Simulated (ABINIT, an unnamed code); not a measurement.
# CO2 (P4_2/mnm): G0W0 on several meshes in ABINIT, part 2 of 2

Aim: the GW shift of CO2 (P4_2/mnm) against the k mesh.

ABINIT 10.8.3; LDA and many-body steps on it, plane waves. Known limits of the many-body steps: not at the basis limit; coarse k mesh.

So far. Step 4 (2×2×2): The gap on the mesh goes from 6.32 eV to 10.14 eV, a correction of +3.81 eV. Step 5 (Empty states on the mesh, 4×4×4 mesh, 77 bands): On this mesh the gap is 6.325 eV.

**6. Screening, 4×4×4 mesh, 71 bands, screening to 114.3 eV**

This step: RPA screening on LDA, plane waves, norm-conserving pseudopotentials.

The input, run.abi:

```
acell 3*1.0 Angstrom
rprim 
  4.227212790000 0.000000000000 0.000000000000
  0.000000000000 4.227212790000 0.000000000000
  0.000000000000 0.000000000000 4.687771590000
ntypat 2
znucl 6 8
natom 6
typat 1 1 2 2 2 2
xred 
  0.500000000000 0.500000000000 0.500000000000
  0.000000000000 0.000000000000 0.000000000000
  0.304826860000 0.695173140000 0.500000000000
  0.695173140000 0.304826860000 0.500000000000
  0.195173140000 0.195173140000 0.000000000000
  0.804826860000 0.804826860000 0.000000000000
pp_dirpath "pseudos"
pseudos "C.upf, O.upf"
ecut 37
ngkpt 4 4 4
nshiftk 1
shiftk 0 0 0
kptopt 1
chksymbreak 0
istwfk *1
occopt 1
irdwfk 1
optdriver 3
nband 71
ecuteps 4.2
inclvkb 2
awtr 1
symchi 1
indata_prefix "in"
outdata_prefix "out"
tmpdata_prefix "tmp"
```

Run with:

```bash
> OMP_NUM_THREADS=1 mpirun -n 4 abinit run.abi > log
```

Numbers of over 12 decimals in the logs are rounded to 6 here.

What it wrote:

```text
.Version 10.8.3 of ABINIT. v10.8.2 released Aug 2026.

 Symmetries : space group P4_2/m n m (#136); Bravais tP (primitive tetrag.)
[... echo of the input left out ...]
== DATASET  1 ==================================================================
-   mpi_nproc: 4, omp_nthreads: 1 (-1 if OMP is not activated)

--- !DatasetInfo
iteration_state: {dtset: 1, }
dimensions: {natom: 6, nkpt: 18, mband: 71, nsppol: 1, nspinor: 1, nspden: 1, mpw: 6100, }
cutoff_energies: {ecut:  37.0, pawecutdg:  -1.0, }
electrons: {nelect:   3.20000000E+01, charge:   0.00000000E+00, occopt:   1.00000000E+00, tsmear:   1.00000000E-02, }

 SCREENING: Calculation of the susceptibility and dielectric matrices

 Based on a program developped by R.W. Godby, V. Olevano, G. Onida, and L. Reining.
 Incorporated in ABINIT by V. Olevano, G.-M. Rignanese, and M. Torrent.
.Using double precision arithmetic ; gwpc =  8

[... cell and pseudopotentials left out ...]
--------------------------------------------------------------------------------

 ==== K-mesh for the wavefunctions ====
 Number of points in the irreducible wedge :    18
[... list of points left out ...]
 Together with 16 symmetry operations and time-reversal symmetry
 yields    64 points in the full Brillouin Zone.

 ==== Q-mesh for the screening function ====
 Number of points in the irreducible wedge :    18
[... list of points left out ...]
 Together with 16 symmetry operations and time-reversal symmetry
 yields    64 points in the full Brillouin Zone.

 setmesh: FFT mesh size selected  =    30x   30x   36
          total number of points  =        32400

 vcoul_init : cutoff-mode = AUXILIARY_FUNCTION
 q-points for optical limit:   1
     1)      0.000010    0.000020    0.000030

- screening: taking advantage of time-reversal symmetry
- Maximum band index for partially occupied states nbvw = 16
- Remaining bands to be divided among processors   nbcw = 55
- Number of bands treated by each node ~13

 Number of electrons calculated from density =   32.0000; Expected =   32.0000
 average of density, n =  0.056608
 r_s =    1.6156
 omega_plasma =   22.9506 [eV]

 calculating chi0 at frequencies [eV] :
  1    0.000000E+00    0.000000E+00
  2    0.000000E+00    2.295065E+01

--------------------------------------------------------------------------------
  q-point number  1        q = ( 0.000000, 0.000000, 0.000000) [r.l.u.]
--------------------------------------------------------------------------------
[... chi0 elements left out ...]
 For q-point:  0.000010 0.000020 0.000030
  dielectric constant =   1.8804
  dielectric constant without local fields =   2.2771

  Average fulfillment of the sum rule on Im[epsilon] for q-point    1 :     43.72  [%]
[... wings left out ...]
  q-point number  2        q = ( 0.250000, 0.000000, 0.000000) [r.l.u.]
--------------------------------------------------------------------------------
[... chi0 elements left out ...]
  Average fulfillment of the sum rule on Im[epsilon] for q-point    2 :     59.39  [%]

 [... 16 further q-points ...]
```

This step gave:

```yaml
eps_infinity_with_local_fields_on_this_mesh_along_the_program_s_q_direction: 1.880
the_same_without_local_fields: 2.277
plasma_frequency: 22.95 eV
plane_waves_in_the_screening_matrix: 237
```

**7. 4×4×4**

This step: G0W0 on LDA, plane waves, norm-conserving pseudopotentials.

run.abi: that of step 6 with these lines changed.

```diff
@@ -27,8 +27,17 @@
 irdwfk 1
-optdriver 3
+optdriver 4
 nband 71
+gwcalctyp 0
+ecutsigx 37
+symsigma 1
+nkptgw 2
+kptgw 
+  0.5000000000 0.5000000000 0.5000000000
+  0.0000000000 0.0000000000 0.0000000000
+bdgw 
+  15 18
+  15 18
 ecuteps 4.2
-inclvkb 2
-awtr 1
-symchi 1
+irdscr 1
+ppmodel 1
 indata_prefix "in"
```

What it wrote:

```text
.Version 10.8.3 of ABINIT. v10.8.2 released Aug 2026.

 Symmetries : space group P4_2/m n m (#136); Bravais tP (primitive tetrag.)
[... echo of the input left out ...]
== DATASET  1 ==================================================================
-   mpi_nproc: 4, omp_nthreads: 1 (-1 if OMP is not activated)

--- !DatasetInfo
iteration_state: {dtset: 1, }
dimensions: {natom: 6, nkpt: 18, mband: 71, nsppol: 1, nspinor: 1, nspden: 1, mpw: 6100, }
cutoff_energies: {ecut:  37.0, pawecutdg:  -1.0, }
electrons: {nelect:   3.20000000E+01, charge:   0.00000000E+00, occopt:   1.00000000E+00, tsmear:   1.00000000E-02, }

 SIGMA: Calculation of the GW corrections

 Based on a program developped by R.W. Godby, V. Olevano, G. Onida, and L. Reining.
 Incorporated in ABINIT by V. Olevano, G.-M. Rignanese, and M. Torrent.
.Using double precision arithmetic ; gwpc =  8

[... cell and pseudopotentials left out ...]
--------------------------------------------------------------------------------

 ==== K-mesh for the wavefunctions ====
 Number of points in the irreducible wedge :    18
[... list of points left out ...]
 Together with 16 symmetry operations and time-reversal symmetry
 yields    64 points in the full Brillouin Zone.

 ==== Q-mesh for screening function ====
 Number of points in the irreducible wedge :    18
[... list of points left out ...]
 Together with 16 symmetry operations and time-reversal symmetry
 yields    64 points in the full Brillouin Zone.

 vcoul_init : cutoff-mode = AUXILIARY_FUNCTION
 q-points for optical limit:   1
     1)      0.000010    0.000020    0.000030
 setmesh: FFT mesh size selected  =    48x   48x   54
          total number of points  =       124416

 Number of electrons calculated from density =   32.0000; Expected =   32.0000
[...]
number of omega for Sigma on real axis              0
 max omega for Sigma on real axis  [eV]           0.00
 zcut for avoiding poles [eV]                     0.10

 EPSILON^-1 parameters (SCR file):
 dimension of the eps^-1 matrix on file            237
 dimension of the eps^-1 matrix used               237
 number of plane-waves for wavefunctions          6085
 number of bands                                    71
 number of q-points in IBZ                          18
 number of frequencies                               2
 number of real frequencies                          1
 number of imag frequencies                          1

 matrix elements of self-energy operator (all in [eV])

 Perturbative Calculation

--- !SelfEnergy_ee
iteration_state: {dtset: 1, }
kpoint     : [   0.500,    0.500,    0.500, ]
spin       : 1
KS_gap     :    7.549
QP_gap     :   12.752
Delta_QP_KS:    5.202
data: !SigmaeeData |
     Band     E0 <VxcDFT>   SigX SigC(E0)      Z dSigC/dE  Sig(E)    E-E0       E
       15  -3.443 -19.940 -25.340   3.274   0.824  -0.213 -21.693  -1.752  -5.195
       16  -3.443 -19.940 -25.340   3.274   0.824  -0.213 -21.693  -1.752  -5.195
       17   4.107 -15.387  -9.304  -2.046   0.855  -0.170 -11.937   3.450   7.557
[...]
--- !SelfEnergy_ee
iteration_state: {dtset: 1, }
kpoint     : [   0.000,    0.000,    0.000, ]
spin       : 1
KS_gap     :    6.811
QP_gap     :   10.764
Delta_QP_KS:    3.953
data: !SigmaeeData |
     Band     E0 <VxcDFT>   SigX SigC(E0)      Z dSigC/dE  Sig(E)    E-E0       E
[...]
17   2.882 -10.697  -5.668  -2.629   0.884  -0.132  -8.576   2.121   5.003
       18   3.900 -16.175 -10.156  -1.790   0.850  -0.177 -12.581   3.594   7.494

== END DATASET(S) ==============================================================
================================================================================

 -outvars: echo values of variables after computation  --------
           etotal      0.0000000000E+00
            nband          71
             nkpt          18
          spgroup         136
 [... the other variables as echoed above ...]

 Calculation completed.
```

This step gave:

```yaml
g0w0_gap_on_the_points_computed: 10.20 eV
starting_gap_on_the_mesh: 6.325 eV
k_of_the_valence_top: 0.5, 0.5, 0.5
k_of_the_conduction_bottom: 0, 0, 0
z_at_the_valence_top: 0.824
z_at_the_conduction_bottom: 0.884
least_direct_g0w0_gap_on_the_computed_points: 10.76 eV
```

Against G0W0 in ABINIT (2×2×2 mesh, 71 bands, screening to 114.3 eV, Godby-Needs plasmon pole), the gap moves by +0.060 eV.

**8. Side by side**

```
  run   mesh  bands  screening cutoff (eV)  DFT gap (eV)  gap on the mesh (eV)  direct (eV)  ε∞ used
2×2×2  2×2×2     71                  114.3         6.325                10.138       10.691     1.88
4×4×4  4×4×4     71                  114.3         6.325                10.198       10.764     1.88
```

**9. Outcome**

| Quantity | Value |
| --- | --- |
| 2×2×2 | 10.138 eV |
| 4×4×4 | 10.198 eV |
| known limits | not at the basis limit; coarse k mesh |

In words: 4×4×4: +0.060 eV against 2×2×2. Bands and cutoff are finite, so the gap is not at the basis limit. The miss can reach some tenths of an eV and take either sign; the mesh is an error of its own. In the G0W0 runs levels were corrected at 2 k points alone, so a gap called «on the mesh» is the least over those, and an edge elsewhere would be missed. The 2×2×2 mesh is coarse for this cell, which bears on the long-range parts of exchange and screening.

[Paths, hosts, dates, memory and timing lines, banners, echoed tables and standing remarks are left out of the program output.]

[Logs are printed without paths, hosts, clocks, repeated set-up lines and the standing remarks that a program may print on its own settings, such as how far it seeks lower states.]

[Runs of the session that timed out or met a known fault of the program may be left out.]

[Hosts, paths, dates, database ids (printed as entryN), source tags and the programs' standing remarks are cut or masked in the printed files.]

[G0W0 gaps are taken among the corrected bands and points alone; a level outside them can change the order at an edge.]

[Where the unnamed code stands beside ABINIT at settings called matched, ABINIT's density can come from a denser mesh and the files from another edition; pairs whose starting gaps differed by over 0.03 eV were left out, so agreement reads better than it is.]
